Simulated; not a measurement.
# The gap of Sb2S3 (Stibnite): a ladder of methods and an error budget, part 2 of 3

Aim: a best estimate of the quasiparticle gap of Sb2S3 (Stibnite), with each correction and its cost laid out.

Density functionals, hybrids, G0W0, plane waves, PAW. Known limits of the many-body steps: not at the basis limit; no spin-orbit coupling; coarse k mesh.

So far. Step 6 (HSE06): The gap stands +0.51 eV against PBE. Step 7 (PBE0): The gap stands +1.13 eV against PBE.

In doubt: masses and optical values from hybrid runs of this build are listed as unsure (step 13), which bears on the screening that GW takes from such a start.

### Step 8. DDH-PBE0

Here the share of exact exchange is set once to one over ε∞ of the semilocal ground state, the screening that GW applies at long range.

This step: DFT, dielectric-dependent PBE0 (fraction 1/eps_inf of PBE), plane waves, PAW.

Input file input.yaml:

```yaml
crystal:
  lattice:
    - [11.311, 0.0, 0.0]
    - [0.0, 3.8389, 0.0]
    - [0.0, 0.0, 11.223]
  atoms:
    - { symbol: Sb, position: [0.47061, 0.25, 0.32595] }
    - { symbol: Sb, position: [0.02939, 0.75, 0.82595] }
    - { symbol: Sb, position: [0.97061, 0.25, 0.17405] }
    - { symbol: Sb, position: [0.52939, 0.75, 0.67405] }
    - { symbol: Sb, position: [0.35059, 0.75, 0.03602] }
    - { symbol: Sb, position: [0.14941, 0.25, 0.53602] }
    - { symbol: Sb, position: [0.85059, 0.75, 0.46398] }
    - { symbol: Sb, position: [0.64941, 0.25, 0.96398] }
    - { symbol: S, position: [0.29214, 0.25, 0.19181] }
    - { symbol: S, position: [0.20786, 0.75, 0.69181] }
    - { symbol: S, position: [0.79214, 0.25, 0.30819] }
    - { symbol: S, position: [0.70786, 0.75, 0.80819] }
    - { symbol: S, position: [0.5498, 0.75, 0.123] }
    - { symbol: S, position: [0.9502, 0.25, 0.623] }
    - { symbol: S, position: [0.0498, 0.75, 0.377] }
    - { symbol: S, position: [0.4502, 0.25, 0.877] }
    - { symbol: S, position: [0.3751, 0.75, 0.4389] }
    - { symbol: S, position: [0.1249, 0.25, 0.9389] }
    - { symbol: S, position: [0.8751, 0.75, 0.0611] }
    - { symbol: S, position: [0.6249, 0.25, 0.5611] }
  host: atoms
kpoints:
  mp_grid: { grid: [2, 4, 2] }
  band_path:
    path:
      - [0.0, 0.0, 0.0]
      - [0.5, 0.0, 0.0]
      - [0.5, 0.5, 0.0]
      - [0.0, 0.5, 0.0]
      - [0.0, 0.0, 0.5]
      - [0.5, 0.0, 0.5]
      - [0.5, 0.5, 0.5]
      - [0.0, 0.5, 0.5]
      - [0.0, 0.0, 0.4166666667]
    npoints: 1
hamiltonian:
  xc:
    exchange: pbe
    correlation: pbe
    exx: { coeff: inverse_dielectric }
scf:
  occupations: { method: fixed }
  n_extra_bands: 10
output:
  eigenvalues: true
```

Run with:

```console
$ dft run input.yaml --threads 32 --pin off --max-ram 129024MiB --backend cuda --events-out ev --progress --plain --runs-dir out --devices 1 --max-vram 157GiB  # rebuilt from the run's record
```

Numbers of over 12 decimals in the logs are rounded to 6 here.

The program printed:

```text
[...]
the fraction of exact exchange is that of a crystal of Sb8S12
GPUs: using 1 of 1 available (devices: 1).
[...]
a weight of exact exchange comes from the crystal, and the text's number only plans the run
Solving k-mesh 2×4×2 for the fraction of exact exchange
[...]
SCF iter   2: F=-62716.728197 eV  HF=-62716.728197 eV  |F-HF|=8.33e-9  |Δ(HF+E_count)|=   6.97e-8  Δρ=2.32e-6  dr2=2.87e-8  ethr=1.09e-11  ⟨swp⟩=3.0  Hψ=6564  notcnv=0
SCF 3 converged in 2 iterations: F = -62716.728197 eV  dr2 = 2.87e-8
[...]
Free energy (F): -62716.728197 eV
Frozen-core exchange: fock
[...]
Internal energy: -62716.728197 eV  (E = F + TS)
E sigma→0 (E₀):  -62716.728197 eV
Fermi energy:    7.044803 eV
[...]
--- Band table (eV; the first three rows and the last of 12) ---
[... rows of the band table ...]
```

Wall time 23 s (1 × NVIDIA GB200 with 32 threads of Arm Neoverse V2, shared host); peak memory 5.9 GiB; 5.8 min of CPU time.

This step gave:

```yaml
gap: 1.648 eV
valence_top_at: Γ
conduction_bottom_at: k = (0.000, 0.000, 0.417)
least_direct_gap: 1.742 eV
exact_exchange_fraction: 0.07900
```

The gap stands +0.34 eV against PBE; the share of exchange is 0.079, one over an ε∞ of 12.7.

### Step 9. Dielectric tensor

ε∞ sets how strongly the crystal screens. Perturbation theory gives it with local fields and without a sum over empty bands.

This step: dielectric response by perturbation theory, PBE, plane waves, PAW.

input.yaml: that of step 8 with these lines changed.

```diff
@@ -26,26 +26,8 @@
     - { symbol: S, position: [0.6249, 0.25, 0.5611] }
-  host: atoms
 kpoints:
-  mp_grid: { grid: [2, 4, 2] }
-  band_path:
-    path:
-      - [0.0, 0.0, 0.0]
-      - [0.5, 0.0, 0.0]
-      - [0.5, 0.5, 0.0]
-      - [0.0, 0.5, 0.0]
-      - [0.0, 0.0, 0.5]
-      - [0.5, 0.0, 0.5]
-      - [0.5, 0.5, 0.5]
-      - [0.0, 0.5, 0.5]
-      - [0.0, 0.0, 0.4166666667]
-    npoints: 1
+  mp_grid: { grid: [2, 6, 2] }
 hamiltonian:
-  xc:
-    exchange: pbe
-    correlation: pbe
-    exx: { coeff: inverse_dielectric }
+  xc: pbe
 scf:
   occupations: { method: fixed }
-  n_extra_bands: 10
-output:
-  eigenvalues: true
+dielectric: {}
```

The program printed:

```text
GPUs: using 1 of 1 available (devices: 1).
[...]
Crystal: 20 atoms, lattice volume = 487.323 Å³
Basis set: ecut = 420 eV, 9525 PW (Γ), exchange–correlation on 160×60×160 points (8 copies of the dense FFT grid, shifted against one another)
Bands: 116, of which v1, the nominal top of the filled ones, is band 96 counted from 1 (95 counted from 0)
Symmetry: 8 space group operations
k-points: 16 of 24 (irreducible under 1 space group operation, time reversal used)
[...]
SCF iter   1: F=—  HF=-62705.680966 eV  |F-HF|=—  |Δ(HF+E_count)|=         —  Δρ=1.48e-3  dr2=1.39e-2  ethr=1.77e-3  ⟨swp⟩=5.0  Hψ=6196  notcnv=0  defer=265
[...]
SCF iter   2: F=—  HF=-62705.678009 eV  |F-HF|=—  |Δ(HF+E_count)|=   2.96e-3  Δρ=7.81e-4  dr2=2.88e-3  ethr=7.26e-6  ⟨swp⟩=2.8  Hψ=3742  notcnv=0  defer=283
[...]
SCF iter  11: F=-62705.680789 eV  HF=-62705.680789 eV  |F-HF|=2.18e-11  |Δ(HF+E_count)|=  1.24e-10  Δρ=3.20e-8  dr2=6.36e-12  ethr=1.00e-12  ⟨swp⟩=9.7  Hψ=7563  notcnv=0
SCF 1 converged in 11 iterations: F = -62705.680789 eV  dr2 = 6.36e-12
[...]
the response reads at least the filled bands of the reference SCF and the lowest empty band at each k-point, and that SCF's band table does not vouch for those bands. The notice of the band table in this run's record says why
[...]
Eigensolver: Dense (72 Hₖ)
[...]
SCF 1 converged in 6 iterations: F = -62705.354191 eV  dr2 = 8.13e-9
[...]
SCF converged after 11 iterations
Free energy (F): -62705.680789 eV
[...]
Internal energy: -62705.680789 eV  (E = F + TS)
E sigma→0 (E₀):  -62705.680789 eV
Fermi energy:    7.231811 eV
[...]
--- Band table (eV; the first three rows and the last of 16) ---
[... rows of the band table ...]
--- Dielectric response (ions clamped): 3 representative field directions + reference, inside a basis on a mesh of 576 k-points (Σ response iterations 18) ---
  ε∞ (high-frequency dielectric tensor):
        8.908870     0.000000     0.000000
        0.000000    15.363794     0.000000
        0.000000     0.000000    13.736281
  Born effective charges Z* (e; rows j = field, columns β = displacement):
    site 0:
         1.94146    0.00000   -0.05295
         0.00000    5.24534    0.00000
         1.43292    0.00000    6.14669
    site 1:
         1.94146    0.00000    0.05295
        -0.00000    5.24534    0.00000
[...]
site 2:
[...]
site 3:
[...]
site 4:
[...]
site 5:
[...]
site 6:
[...]
site 7:
[...]
site 16:
[...]
site 17:
[...]
site 18:
[...]
-0.34115   -0.00000   -3.53167
    site 19:
        -1.33026    0.00000    0.38408
         0.00000   -4.55875   -0.00000
         0.34115   -0.00000   -3.53167
  Z* charge neutrality: 3.276e-2 e pre-enforcement
  solved inside a basis spanned on kpoints, on 6×16×6 k-points, taken by the longest dipole's decay: ε∞ is read to err by 9.6e-2, Z* by 1.1e-1 e (field_mesh: kpoints solves on kpoints); Z* is corrected for what the basis lacks
```

Wall time 20 s (1 × NVIDIA GB200 with 32 threads); peak memory 16 GiB.

This step gave:

```yaml
stated_error_of_eps_infinity: 0.096
```

One over ε∞ averages 0.08, well under the quarter of exact exchange in PBE0, which by this rule of thumb may open the gap too far.

High-frequency dielectric tensor:

```
 8.91  0.00  0.00
 0.00 15.36  0.00
 0.00  0.00 13.74
```

### Step 10. G0W0, 2×4×2 mesh, 239 empty bands, screening to 36 eV

Now the one-shot GW correction: screening in the RPA, then the self-energy of the levels asked for.

This step: G0W0 on PBE, plane waves, PAW.

input.yaml: that of step 9 with these lines changed.

```diff
@@ -27,3 +27,3 @@
 kpoints:
-  mp_grid: { grid: [2, 6, 2] }
+  mp_grid: { grid: [2, 4, 2] }
 hamiltonian:
@@ -32,2 +32,7 @@
   occupations: { method: fixed }
-dielectric: {}
+gw:
+  n_empty_bands: 239
+  ecut_chi: 36
+  qp_bands: [v2, c2]
+  qp_kpoints: band_edges
+  screening: { model: contour_deformation }
```

The program printed:

```text
GPUs: using 1 of 1 available (devices: 1).
[...]
GPU FFT provider: cuFFT
GPU libraries: cuBLAS 13.8.1, cuFFT 12.4.0, cuSOLVER 12.3.2
[...]
Crystal: 20 atoms, lattice volume = 487.323 Å³
Basis set: ecut = 420 eV, 9525 PW (Γ)
Bands: 116, of which v1, the nominal top of the filled ones, is band 96 counted from 1 (95 counted from 0)
Symmetry: 8 space group operations
[...]
k-points: 12 of 16
[...]
1    98      8.5410    -9.5556    -2.9204   -13.1294  0.7775     9.2011     9.1943  root
[...]
11    95      6.4278   -16.9929     2.3546   -14.8463  0.7412     6.6348     6.6357  root
    11    96      6.4278   -16.9929     2.3546   -14.8463  0.7412     6.6348     6.6357  root
    11    97      9.3136    -9.2608    -3.1002   -13.0219  0.7735     9.9823     9.9744  root
    11    98      9.3136    -9.2608    -3.1002   -13.0219  0.7735     9.9823     9.9744  root
[key lines of the parts left out:]
SCF converged after 7 iterations
Free energy (F): -62705.720585 eV
Fermi energy:    7.230893 eV
```

Run time: 14 s. Hardware: 1 × NVIDIA GB200 with 32 threads; peak memory 2.4 GiB.

Numbers from this step:

- bands summed: 335
- RPA ε∞ on this mesh (eigenvalues): 8.838, 13.43, 13.83
- plane waves in the screening matrix: 235
- G0W0 gap on the mesh: 1.530 eV
- k of the valence top: 0, 0, 0
- k of the conduction bottom: 0, 0, -0.5
- starting gap on the mesh: 1.310 eV
- least direct G0W0 gap on the computed points: 1.536 eV

The gap on the mesh goes from 1.31 eV to 1.53 eV, a correction of +0.22 eV. Between the two edge states, bare exchange in place of the xc potential would open the gap by 4.62 eV, and correlation takes back 4.40 eV.

### Step 11. G0W0, 2×4×2 mesh, 676 empty bands, screening to 72 eV

Bands and screening cutoff are moved together, since each hides the error of the other.

input.yaml: that of step 10 with these lines changed.

```diff
@@ -33,4 +33,4 @@
 gw:
-  n_empty_bands: 239
-  ecut_chi: 36
+  n_empty_bands: 676
+  ecut_chi: 72
   qp_bands: [v2, c2]
```

The program printed:

```text
GPUs: using 1 of 1 available (devices: 1).
[...]
GPU FFT provider: cuFFT
GPU libraries: cuBLAS 13.8.1, cuFFT 12.4.0, cuSOLVER 12.3.2
[...]
Crystal: 20 atoms, lattice volume = 487.323 Å³
Basis set: ecut = 420 eV, 9525 PW (Γ)
Bands: 116, of which v1, the nominal top of the filled ones, is band 96 counted from 1 (95 counted from 0)
Symmetry: 8 space group operations
[...]
k-points: 12 of 16
[...]
1    98      8.5410    -9.5556    -3.2793   -13.1294  0.7714     8.8367     8.8355  root
[...]
11    95      6.4278   -16.9929     1.9843   -14.8463  0.7343     6.2649     6.2654  root
    11    96      6.4278   -16.9929     1.9843   -14.8463  0.7343     6.2649     6.2654  root
    11    97      9.3136    -9.2608    -3.4536   -13.0219  0.7676     9.6225     9.6210  root
    11    98      9.3136    -9.2608    -3.4536   -13.0219  0.7676     9.6225     9.6210  root
[key lines of the parts left out:]
SCF converged after 7 iterations
Free energy (F): -62705.720585 eV
Fermi energy:    7.230893 eV
```

The job ended after 27 s (1 × NVIDIA GB200 with 32 threads; peak memory 4.1 GiB; 79 s of CPU time).

Numbers from this step:

```yaml
bands_summed: 772
rpa_eps_infinity_on_this_mesh_eigenvalues: 8.727, 13.10, 13.40
plane_waves_in_the_screening_matrix: 693
g0w0_gap_on_the_mesh: 1.608 eV
k_of_the_valence_top: 0, 0, 0
k_of_the_conduction_bottom: 0, 0, -0.5
starting_gap_on_the_mesh: 1.310 eV
least_direct_g0w0_gap_on_the_computed_points: 1.639 eV
```

Against the run with 2×4×2 mesh, 239 empty bands, screening to 36 eV, the gap moves by +0.08 eV.

### Step 12. G0W0, 2×4×2 mesh, 1454 empty bands, screening to 120 eV

input.yaml: that of step 11 with these lines changed.

```diff
@@ -33,4 +33,4 @@
 gw:
-  n_empty_bands: 676
-  ecut_chi: 72
+  n_empty_bands: 1454
+  ecut_chi: 120.0
   qp_bands: [v2, c2]
```

The program printed:

```text
GPUs: using 1 of 1 available (devices: 1).
[...]
GPU FFT provider: cuFFT
GPU libraries: cuBLAS 13.8.1, cuFFT 12.4.0, cuSOLVER 12.3.2
[...]
Crystal: 20 atoms, lattice volume = 487.323 Å³
Basis set: ecut = 420 eV, 9525 PW (Γ)
Bands: 116, of which v1, the nominal top of the filled ones, is band 96 counted from 1 (95 counted from 0)
Symmetry: 8 space group operations
[...]
k-points: 12 of 16
[...]
GPU buffer pool allocated for 172800 grid points (all kernels)
[...]
SCF iter   1: F=—  HF=-62705.722571 eV  |F-HF|=—  |Δ(HF+E_count)|=         —  Δρ=1.50e-3  dr2=1.30e-2  ethr=1.77e-3  ⟨swp⟩=5.0  Hψ=4650  notcnv=0  defer=200
[...]
SCF iter   7: F=-62705.720585 eV  HF=-62705.720585 eV  |F-HF|=2.90e-8  |Δ(HF+E_count)|=   6.85e-7  Δρ=3.11e-6  dr2=5.23e-8  ethr=5.21e-11  ⟨swp⟩=9.5  Hψ=6480  notcnv=0
SCF 1 converged in 7 iterations: F = -62705.720585 eV  dr2 = 5.23e-8
[...]
G₀W₀ screening: q 1/12
[... further progress lines ...]
SCF converged after 7 iterations
Free energy (F): -62705.720585 eV
[...]
Internal energy: -62705.720585 eV  (E = F + TS)
E sigma→0 (E₀):  -62705.720585 eV
Fermi energy:    7.230893 eV
[...]
--- Band table (eV; the first three rows and the last of 12) ---
[... rows of the band table ...]
[...]
0    95      7.0325   -16.3594     1.0450   -14.9782  0.7426     6.6944     6.6963  root
     0    96      7.2309   -16.7316     0.7693   -15.6880  0.7464     6.9555     6.9566  root
     0    97      8.6399    -9.1339    -3.4132   -12.5720  0.7736     8.6648     8.6648  root
     0    98      8.7838    -9.9640    -3.6888   -13.7968  0.7681     8.9281     8.9278  root
     1    95      7.1393   -17.1462     1.2560   -15.5489  0.7395     6.7960     6.7980  root
     1    96      7.1393   -17.1462     1.2560   -15.5489  0.7395     6.7960     6.7980  root
     1    97      8.5410    -9.5556    -3.4918   -13.1294  0.7693     8.6231     8.6230  root
     1    98      8.5410    -9.5556    -3.4918   -13.1294  0.7693     8.6231     8.6230  root
     2    95      6.8034   -17.2778     1.5069   -15.4077  0.7365     6.4377     6.4402  root
     2    96      6.9291   -16.9507     1.3628   -15.2150  0.7398     6.5538     6.5562  root
     2    97      8.8051    -9.1806    -3.4199   -12.6476  0.7704     8.8523     8.8522  root
     2    98      9.3226    -9.6894    -3.7007   -13.5279  0.7644     9.4606     9.4603  root
     3    95      6.8903   -17.2906     1.5564   -15.3503  0.7358     6.5037     6.5065  root
     3    96      6.8903   -17.2906     1.5564   -15.3503  0.7358     6.5037     6.5065  root
     3    97      9.2232    -9.6535    -3.6199   -13.3968  0.7661     9.3468     9.3465  root
     3    98      9.2232    -9.6535    -3.6199   -13.3968  0.7661     9.3468     9.3465  root
     4    95      6.9913   -17.0838     1.2940   -15.4178  0.7422     6.6170     6.6194  root
     4    96      6.9913   -17.0838     1.2940   -15.4178  0.7422     6.6170     6.6194  root
     4    97      9.4028    -9.3341    -3.6982   -13.1751  0.7654     9.5459     9.5455  root
     4    98      9.4028    -9.3341    -3.6982   -13.1751  0.7654     9.5459     9.5455  root
     5    95      6.7259   -17.1646     1.5603   -15.2194  0.7359     6.3380     6.3409  root
     5    96      6.7259   -17.1646     1.5603   -15.2194  0.7359     6.3380     6.3409  root
     5    97      9.0815    -9.6186    -3.5584   -13.2886  0.7652     9.1934     9.1931  root
     5    98      9.0815    -9.6186    -3.5584   -13.2886  0.7652     9.1934     9.1931  root
[...]
10    95      6.7644   -17.0327     1.5478   -15.0927  0.7360     6.3693     6.3723  root
    10    96      6.7644   -17.0327     1.5478   -15.0927  0.7360     6.3693     6.3723  root
    10    97      9.4613    -9.5288    -3.6856   -13.3310  0.7623     9.5781     9.5779  root
    10    98      9.4613    -9.5288    -3.6856   -13.3310  0.7623     9.5781     9.5779  root
    11    95      6.4278   -16.9929     1.7445   -14.8463  0.7308     6.0219     6.0256  root
    11    96      6.4278   -16.9929     1.7445   -14.8463  0.7308     6.0219     6.0256  root
    11    97      9.3136    -9.2608    -3.6622   -13.0219  0.7653     9.4126     9.4124  root
    11    98      9.3136    -9.2608    -3.6622   -13.0219  0.7653     9.4126     9.4124  root
```

It took 70 s on 1 × NVIDIA GB200 with 32 threads; peak memory 8.4 GiB; 3.6 min of CPU time.

Numbers from this step:

- bands summed: 1550
- RPA ε∞ on this mesh (eigenvalues): 8.706, 13.04, 13.33
- plane waves in the screening matrix: 1471
- q-points in the mesh: 16
- G0W0 gap on the mesh: 1.666 eV
- k of the valence top: 0, 0, 0
- k of the conduction bottom: 0, 0, -0.5
- starting gap on the mesh: 1.310 eV
- Z at the valence top: 0.7464
- Z at the conduction bottom: 0.7693
- least direct G0W0 gap on the computed points: 1.708 eV

Against the run with 2×4×2 mesh, 676 empty bands, screening to 72 eV, the gap moves by +0.06 eV.

Limits: finite bands, cutoff and mesh; no spin-orbit coupling; coarse k mesh. v1 is the top filled band, c1 the lowest empty one. Levels before and after the correction, in eV, zero at the valence-band top of each column:

```csv
,conduction bottom,valence top
Kohn-Sham,1.31,0.00
G0W0,1.67,0.00
```

```csv
,level,occupation,energy (eV)
Kohn-Sham,Γ v2,2,-0.198
Kohn-Sham,Γ v1,2,0.000
Kohn-Sham,Γ c1,0,1.409
Kohn-Sham,Γ c2,0,1.553
Kohn-Sham,(0 0 -0.5) v2-v1,2,-0.092
Kohn-Sham,(0 0 -0.5) c1-c2,0,1.310
G0W0,Γ v2,2,-0.260
G0W0,Γ v1,2,0.000
G0W0,Γ c1,0,1.708
G0W0,Γ c2,0,1.971
G0W0,(0 0 -0.5) v2-v1,2,-0.159
G0W0,(0 0 -0.5) c1-c2,0,1.666
```

How the two edges are built up, in eV (the quasiparticle level is the starting level plus Σx plus Σc less Vxc):

```csv
run,edge,start,Σx,Σc,Vxc,Z,QP
335 bands,valence top,7.23,-16.73,1.48,-15.69,0.76,7.66
335 bands,conduction bottom,8.54,-9.56,-2.92,-13.13,0.78,9.19
772 bands,valence top,7.23,-16.73,1.04,-15.69,0.75,7.23
772 bands,conduction bottom,8.54,-9.56,-3.28,-13.13,0.77,8.84
1550 bands,valence top,7.23,-16.73,0.77,-15.69,0.75,6.96
1550 bands,conduction bottom,8.54,-9.56,-3.49,-13.13,0.77,8.62
```

### Step 13. G0W0@HSE06, 2×4×2 mesh, 676 empty bands, screening to 72 eV

One-shot GW remembers its start. Another functional's orbitals and levels show by how much. Bands and cutoff differ from the step before, so it is read against an earlier run that matches them.

This step: G0W0 on HSE06, plane waves, PAW.

input.yaml: that of step 12 with these lines changed.

```diff
@@ -29,3 +29,3 @@
 hamiltonian:
-  xc: pbe
+  xc: hse06
 scf:
@@ -33,4 +33,4 @@
 gw:
-  n_empty_bands: 1454
-  ecut_chi: 120.0
+  n_empty_bands: 676
+  ecut_chi: 72
   qp_bands: [v2, c2]
```

The program printed:

```text
GPUs: using 1 of 1 available (devices: 1).
[...]
Crystal: 20 atoms, lattice volume = 487.323 Å³
Basis set: ecut = 420 eV, 9525 PW (Γ)
Bands: 116, of which v1, the nominal top of the filled ones, is band 96 counted from 1 (95 counted from 0)
Symmetry: 8 space group operations
[...]
k-points: 12 of 16
[...]
1    96      6.7390   -17.0363     1.3155   -15.8897  0.7753     6.9075     6.9078  root
     1    97      8.7392    -9.1923    -3.2959   -12.6992  0.7970     8.9506     8.9502  root
     1    98      8.7392    -9.1923    -3.2959   -12.6992  0.7970     8.9506     8.9502  root
[...]
11    95      5.9042   -16.9568     1.7884   -15.3308  0.7663     6.0663     6.0667  root
    11    96      5.9042   -16.9568     1.7884   -15.3308  0.7663     6.0663     6.0667  root
    11    97      9.5563    -8.9079    -3.4055   -12.5041  0.7935     9.7474     9.7469  root
    11    98      9.5563    -8.9079    -3.4055   -12.5041  0.7935     9.7474     9.7469  root
```

It took 97 s on 1 × NVIDIA GB200 with 32 threads; peak memory 5.3 GiB; 6.1 min of CPU time.

This step gave:

```yaml
bands_summed: 772
rpa_eps_infinity_on_this_mesh_eigenvalues: 6.701, 9.694, 10.10
plane_waves_in_the_screening_matrix: 693
g0w0_gap_on_the_mesh: 1.847 eV
k_of_the_valence_top: 0, 0, 0
k_of_the_conduction_bottom: 0, 0, -0.5
starting_gap_on_the_mesh: 1.816 eV
least_direct_g0w0_gap_on_the_computed_points: 1.870 eV
```

Against the run with 2×4×2 mesh, 676 empty bands, screening to 72 eV on PBE, the gap moves by +0.24 eV, while the start moved by +0.51 eV.

(Part 2 of 3 ends here.)

[Paths, hosts, dates, memory and timing lines, banners, echoed tables and standing remarks are left out of the program output.]

[Logs are printed without paths, hosts, clocks, repeated set-up lines and the standing remarks that a program may print on its own settings, such as how far it seeks lower states.]

[Runs of the session that timed out or met a known fault of the program may be left out.]

[Cells called generated may have been cut or substituted from an entry of the Crystallography Open Database or the Materials Project.]

[Hosts, paths, dates, database ids (printed as entryN), source tags and the programs' standing remarks are cut or masked in the printed files.]
